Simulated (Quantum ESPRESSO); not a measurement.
# Angle-resolved view of monolayer T-ZrS2, strain -1 %

Aim: the bands that angle-resolved photoemission would see on monolayer T-ZrS2, strain -1 %, and the vacuum level.

Method: DFT, PBEsol, plane waves, ultrasoft GBRV pseudopotentials, scalar-relativistic, in Quantum ESPRESSO 7.5.

This is a report of a sequence of runs, with most program output left out.

## Step 1: The structure

The cell holds 3 atoms: 2 S and 1 Zr. Its edges and angles: a = 3.594 Å, b = 3.594 Å, c = 17.916 Å, α = 90.0°, β = 90.0°, γ = 120.0°. It derives from ZrS2. How the cell was made: sheets cut from a layered crystal; 1 sheet; biaxial strain (%): -1. Regions: L1, 1 atom (1 S); L2, 1 atom (1 Zr); L3, 1 atom (1 S). Vacuum lies along c.

## Step 2: Relaxation

The cut or typed positions aren't at rest, and spectra shift with geometry, so the relaxation comes first. A dispersion term is on.

The input, relax.in:

```
&control
  calculation = 'relax'
  prefix = 'pes'
  outdir = './tmp'
  pseudo_dir = './pp'
  tprnfor = .true.
  nstep = 45
  forc_conv_thr = 0.00117
/
&system
  ibrav = 0
  nat = 3
  ntyp = 2
  ecutwfc = 40.0
  ecutrho = 200.0
  occupations = 'smearing'
  nbnd = 20
  smearing = 'fd'
  degauss = 0.00147
  vdw_corr = 'dft-d3'
  dftd3_version = 4
/
&electrons
  conv_thr = 1.8e-08
  mixing_beta = 0.3
  electron_maxstep = 120
  mixing_mode = 'local-TF'
/
&ions
/
ATOMIC_SPECIES
S 32.0600 s_pbesol_v1.4.uspp.F.UPF
Zr 91.2240 zr_pbesol_v1.uspp.F.UPF
CELL_PARAMETERS angstrom
 3.593699051 0.000000000 0.000000000
 -1.796849525 3.112234671 0.000000000
 0.000000000 0.000000000 17.915640000
ATOMIC_POSITIONS crystal
S 0.333333333 0.666666667 0.581371360
Zr 0.000000000 0.000000000 0.500000000
S 0.666666667 0.333333333 0.418628640
K_POINTS automatic
6 6 1 0 0 0
```

Launch:

```
> OMP_NUM_THREADS=1 mpirun -n 4 pw.x -nk 4 -in relax.in > relax.out
```

The job ended after 30 s (4 MPI ranks of Arm Neoverse V1, shared host; 2 min of CPU time).

No atom moved by 0.005 Å in the relaxation.

A gap read on the k-mesh alone can miss the band edges.

Numbers from this step:

* free energy: -2007.3858 eV
* Fermi energy: -1.328 eV
* gap on the k-mesh: 0.9163 eV

## Step 3: Self-consistent run

The self-consistent run comes first.

The input, scf.in:

```
&control
  calculation = 'scf'
  prefix = 'pes'
  outdir = './tmp'
  pseudo_dir = './pp'
  tprnfor = .true.
/
&system
  ibrav = 0
  nat = 3
  ntyp = 2
  ecutwfc = 40.0
  ecutrho = 200.0
  occupations = 'smearing'
  nbnd = 20
  smearing = 'fd'
  degauss = 0.00147
/
&electrons
  conv_thr = 1.8e-08
  mixing_beta = 0.3
  electron_maxstep = 120
  mixing_mode = 'local-TF'
/
ATOMIC_SPECIES
S 32.0600 s_pbesol_v1.4.uspp.F.UPF
Zr 91.2240 zr_pbesol_v1.uspp.F.UPF
CELL_PARAMETERS angstrom
 3.593699040 0.000000000 0.000000000
 -1.796849520 3.112233210 0.000000000
 0.000000000 0.000000000 17.915639090
ATOMIC_POSITIONS crystal
S 0.333333330 0.666666670 0.581468440
Zr 0.000000000 0.000000000 0.500000000
S 0.666666670 0.333333330 0.418531560
K_POINTS automatic
12 12 1 0 0 0
```

Launch:

```
> OMP_NUM_THREADS=1 mpirun -n 4 pw.x -nk 4 -in scf.in > scf.out
```

Elapsed: 25 s, on 4 MPI ranks.

This step gave:

```yaml
free_energy: -2006.7972 eV
fermi_energy: -1.326 eV
gap_on_the_k_mesh: 0.9254 eV
```

## Step 4: Planar potential and vacuum level

pp.x writes the bare plus Hartree potential and average.x takes its planar mean, whose flat part in the vacuum is the vacuum level.

The input, pp.in:

```
&inputpp
  prefix = 'pes'
  outdir = './tmp'
  filplot = 'v.dat'
  plot_num = 11
/
```

The input, average.in:

```
1
v.dat
1.0
400
3
3.779
```

Launch:

```
> OMP_NUM_THREADS=1 pp.x -in pp.in > pp.out
> OMP_NUM_THREADS=1 average.x < average.in > average.out
```

Elapsed: 1.9 s, on 1 MPI rank.

Numbers from this step:

- ionisation potential, upper face: 6.305 eV
- upper vacuum level less the lowest empty level (Kohn–Sham affinity): 5.380 eV
- ionisation potential, lower face: 6.305 eV

From the valence-band maximum. Table of planar mean, electrostatic potential by z:

| z (Å) | planar mean, electrostatic potential (eV) |
| --- | --- |
| 0.0 | 6.31 |
| 0.5 | 6.31 |
| 1.0 | 6.31 |
| 1.5 | 6.31 |
| 2.0 | 6.31 |
| 2.5 | 6.31 |
| 3.0 | 6.31 |
| 3.5 | 6.31 |
| 4.0 | 6.30 |
| 4.5 | 6.30 |
| 5.0 | 6.29 |
| 5.5 | 6.24 |
| 6.0 | 5.96 |
| 6.5 | 4.59 |
| 7.0 | -1.69 |
| 7.5 | -9.50 |
| 8.0 | -6.28 |
| 8.5 | -12.0 |
| 9.0 | -20.7 |
| 9.5 | -9.80 |
| 10.0 | -7.07 |
| 10.5 | -8.98 |
| 11.0 | -0.00302 |
| 11.5 | 4.99 |
| 12.0 | 6.05 |
| 12.5 | 6.25 |
| 13.0 | 6.29 |
| 13.5 | 6.30 |
| 14.0 | 6.30 |
| 14.5 | 6.31 |
| 15.0 | 6.31 |
| 15.5 | 6.31 |
| 16.0 | 6.31 |
| 16.5 | 6.31 |
| 17.0 | 6.31 |
| 17.5 | 6.31 |

## Step 5: Bands by layer

The bands are solved at chosen points on the fixed potential, and their plane-wave coefficients give each state's share by layer.

The input, bands.in:

```
&control
  calculation = 'bands'
  prefix = 'pes'
  outdir = './tmp'
  pseudo_dir = './pp'
  verbosity = 'high'
/
&system
  ibrav = 0
  nat = 3
  ntyp = 2
  ecutwfc = 40.0
  ecutrho = 200.0
  occupations = 'smearing'
  nbnd = 20
  smearing = 'fd'
  degauss = 0.00147
/
&electrons
  conv_thr = 1.8e-08
  mixing_beta = 0.3
  electron_maxstep = 120
  mixing_mode = 'local-TF'
  diago_full_acc = .true.
/
ATOMIC_SPECIES
S 32.0600 s_pbesol_v1.4.uspp.F.UPF
Zr 91.2240 zr_pbesol_v1.uspp.F.UPF
CELL_PARAMETERS angstrom
 3.593699040 0.000000000 0.000000000
 -1.796849520 3.112233210 0.000000000
 0.000000000 0.000000000 17.915639090
ATOMIC_POSITIONS crystal
S 0.333333330 0.666666670 0.581468440
Zr 0.000000000 0.000000000 0.500000000
S 0.666666670 0.333333330 0.418531560
K_POINTS crystal
48
 0.33333333 0.33333333 0.00000000 1
 0.31666667 0.31666667 0.00000000 1
 0.30000000 0.30000000 0.00000000 1
 0.28333333 0.28333333 0.00000000 1
 0.26666667 0.26666667 0.00000000 1
 0.25000000 0.25000000 0.00000000 1
 ! [... 40 more points ...]
 0.36666667 0.26666667 0.00000000 1
 0.35000000 0.30000000 0.00000000 1
```

Launch:

```
> OMP_NUM_THREADS=1 mpirun -n 4 pw.x -nk 4 -in bands.in > bands.out
```

Wall time 29 s (4 MPI ranks); 1.9 min of CPU time.

A(k,E), total over k along the path and E. Zero: valence-band maximum.

Ten even steps from '_' (0.01 eV⁻¹) to '@' (3.39 eV⁻¹), each cell a mean:
```
____..========****==--______::========______________________
______..::::______________________________::======::________
--====--::--====..________________..--++####++==++##%%##++--
**++==::..____..====::______..--++##**--..____________..==**
======******++==::::--============..__________________..====
______..::--==++##%%%%%%##%%%%++::__________________----____
______________________..::......::======--::....--==..______
________________________________________..::----..__________
______________________==##==..______________________________
__________..--====++##**::++####**==::______________________
______::====....++****======****--++**%%%%**++++==..________
======::....======::__________..::______..--====++%%**======
@@@@%%%%%%%%++==..______________::==..............--##@@@@@@
..::++****++--======++%%%%%%**====++%%@@%%%%@@@@@@##**++::..
##**------++%%**++====......--==++++++++==============--**##
########**==----======::..::--==========::__________..==####
____________________..::----..__________--==--::::====::____
____________________________________________..::::__________
____________________________________________________________
____________________________________________________________
____________________________________________________________
____________________________________________________________
```
Columns: k along the path (Å⁻¹) from 0 to 2.76; rows upwards: E (eV) from -7.23 to 4.82.

A(k,E), top over k along the path and E. Zero: valence-band maximum.

Ten even steps from '0' (0.00 eV⁻¹) to '9' (1.03 eV⁻¹), each cell a mean:
```
001233455430002433300000000000
000000000000000000000000000000
110001220000000001233100011211
222100002310001334310000000012
112344331123443220000000000011
000012234443233210000000002100
000000000000100012322110221000
000000000000000000001122100000
000000000005951000000000000000
000001444687369765300000000000
000355225774446645799766410000
555211445200000230001344586555
988799641000000024111111127999
015654344346664345888778875521
753225754331112344455544444357
666664223331113343342000001366
000000000002221000003322233200
000000000000000000000012100000
000000000000000000000000000000
000000000000000000000000000000
000000000000000000000000000000
000000000000000000000000000000
```
Columns: k along the path (Å⁻¹) from 0 to 2.76; rows upwards: E (eV) from -7.23 to 4.82.

A(k,E), middle over k along the path and E. Zero: valence-band maximum.

Ten even steps from '0' (0.00 eV⁻¹) to '9' (1.82 eV⁻¹), each cell a mean:
```
001223344320001333200000000000
000122000000000000000245520000
345533430000000001258977799853
643200002210000236642000000246
444454432122222441000000000134
000122346788887420000000002200
000000000001210123322100121000
000000000000000000001111100000
000000000000000000000000000000
000000011111001111000000000000
000011001111111111222111100000
011000111000000000000111121110
443322210000000001000000012344
001222122235553222344333332100
211112443321012333321111111112
222222223331112333321000000122
000000000002221000001111111100
000000000000000000000001000000
000000000000000000000000000000
000000000000000000000000000000
000000000000000000000000000000
000000000000000000000000000000
```
Columns: k along the path (Å⁻¹) from 0 to 2.76; rows upwards: E (eV) from -7.23 to 4.82.

Peaks of A(k,E) at the labelled points: for each region the eleven nearest the zero at most, each over 6 % of that point's highest, and the highest may be left out; weight and spread sum the levels within three half widths or 0.3 eV, so near peaks share levels. Peaks of the spectral function, the first 40 of 57 rows:

| point | weight on | E (eV) | A (1/eV) | weight near the peak | rms spread of levels (eV) |
| --- | --- | --- | --- | --- | --- |
| K | total | -3.47 | 8.654 | 3 | 0.082 |
| K | total | -3.31 | 5.479 | 3 | 0.082 |
| K | total | -1.99 | 8.276 | 3 | 0.128 |
| K | total | -1.71 | 4.624 | 3 | 0.128 |
| K | total | 2.45 | 4.09 | 1 | 0 |
| K | total | 3.17 | 7.934 | 2 | 0 |
| K | top | -3.47 | 2.365 | 0.854 | 0.084 |
| K | top | -3.31 | 1.648 | 0.854 | 0.084 |
| K | top | -1.99 | 2.264 | 0.919 | 0.134 |
| K | top | -1.71 | 1.684 | 0.919 | 0.134 |
| K | top | 2.45 | 0.359 | 0.086 | 0 |
| K | top | 3.17 | 1.117 | 0.282 | 0 |
| K | middle | -3.47 | 1.486 | 0.476 | 0.077 |
| K | middle | -1.99 | 2.233 | 0.608 | 0.075 |
| K | middle | 2.45 | 2.109 | 0.517 | 0 |
| K | middle | 3.17 | 4.081 | 1.03 | 0 |
| Γ | total | -4.03 | 3.993 | 1 | 0 |
| Γ | total | -2.71 | 7.988 | 2 | 0 |
| Γ | total | -1.03 | 4.05 | 1 | 0 |
| Γ | total | 0.01 | 7.902 | 2 | 0 |
| Γ | total | 1.61 | 8.017 | 2 | 0 |
| Γ | total | 2.47 | 4.07 | 1 | 0 |
| Γ | top | -4.03 | 0.98 | 0.246 | 0 |
| Γ | top | -2.71 | 1.816 | 0.454 | 0 |
| Γ | top | -1.03 | 1.237 | 0.305 | 0 |
| Γ | top | 0.01 | 3.144 | 0.798 | 0 |
| Γ | top | 1.61 | 0.856 | 0.21 | 0 |
| Γ | top | 2.47 | 1.112 | 0.276 | 0 |
| Γ | middle | -4.03 | 1.628 | 0.409 | 0 |
| Γ | middle | -2.71 | 2.875 | 0.721 | 0 |
| Γ | middle | -1.03 | 0.786 | 0.194 | 0 |
| Γ | middle | 0.01 | 0.5 | 0.122 | 0 |
| Γ | middle | 1.61 | 4.559 | 1.144 | 0 |
| Γ | middle | 2.47 | 0.996 | 0.24 | 0 |
| M | total | -4.53 | 3.967 | 1 | 0 |
| M | total | -2.93 | 4.222 | 1 | 0 |
| M | total | -2.51 | 7.534 | 2 | 0.023 |
| M | total | -1.29 | 4.195 | 1 | 0 |
| M | total | -0.95 | 4.218 | 1 | 0 |
| M | total | 0.93 | 3.994 | 1 | 0 |

States with weight above 0.08 nearest the zero at K of the zone, within the window kept, -4.5 to 4.9 eV (levels that the program groups as degenerate share a row):

| E (eV) | weight, total | weight, top | weight, middle |
| --- | --- | --- | --- |
| -3.47 | 2.00 | 0.54 | 0.35 |
| -3.29 | 1.00 | 0.31 | 0.12 |
| -1.98 | 2.00 | 0.54 | 0.56 |
| -1.71 | 1.00 | 0.38 | 0.05 |
| 2.45 | 1.00 | 0.09 | 0.52 |
| 3.16 | 2.00 | 0.28 | 1.03 |

States with weight above 0.08 nearest the zero at Γ of the zone, within the window kept, -4.5 to 4.9 eV (levels that the program groups as degenerate share a row):

| E (eV) | weight, total | weight, top | weight, middle |
| --- | --- | --- | --- |
| -4.02 | 1.00 | 0.25 | 0.41 |
| -2.71 | 2.00 | 0.45 | 0.72 |
| -1.03 | 1.00 | 0.30 | 0.19 |
| 0.00 | 2.00 | 0.80 | 0.12 |
| 1.61 | 2.00 | 0.21 | 1.14 |
| 2.47 | 1.00 | 0.28 | 0.24 |

States with weight above 0.08 nearest the zero at M of the zone, within the window kept, -4.5 to 4.9 eV (levels that the program groups as degenerate share a row):

| E (eV) | weight, total | weight, top | weight, middle |
| --- | --- | --- | --- |
| -4.54 | 1.00 | 0.26 | 0.23 |
| -2.94 | 1.00 | 0.33 | 0.12 |
| -2.53 | 1.00 | 0.26 | 0.16 |
| -2.49 | 1.00 | 0.27 | 0.28 |
| -1.30 | 1.00 | 0.30 | 0.20 |
| -0.95 | 1.00 | 0.34 | 0.09 |
| 0.93 | 1.00 | 0.21 | 0.29 |
| 3.54 | 1.00 | 0.02 | 0.80 |
| 3.91 | 1.00 | 0.05 | 0.64 |

## Step 6: Results

```json
{
 "ionisation potential": "6.31 eV",
 "electron affinity (Kohn–Sham)": "5.38 eV"
}
```

**Reading.** The valence top of monolayer T-ZrS2, strain -1 % lies 6.31 eV below the vacuum and the lowest empty level 5.38 eV. The gap on the path is indirect, from Γ to M. The strain counts from the parent's lattice, not from this functional's own. The affinity uses the Kohn–Sham gap, which is too small, so the true affinity is lower and the true ionisation potential usually higher.

[Logs are printed without paths, hosts, clocks, repeated set-up lines and the standing remarks that a program may print on its own settings, such as how far it seeks lower states.]

[Hosts, paths, dates, database ids (printed as entryN), source tags and the programs' standing remarks are cut or masked in the printed files.]

[Maps of the electrostatic potential energy from the unnamed code leave out the sawtooth potential of an applied field or a dipole correction, so their vacuum need not be flat; work functions include it.]
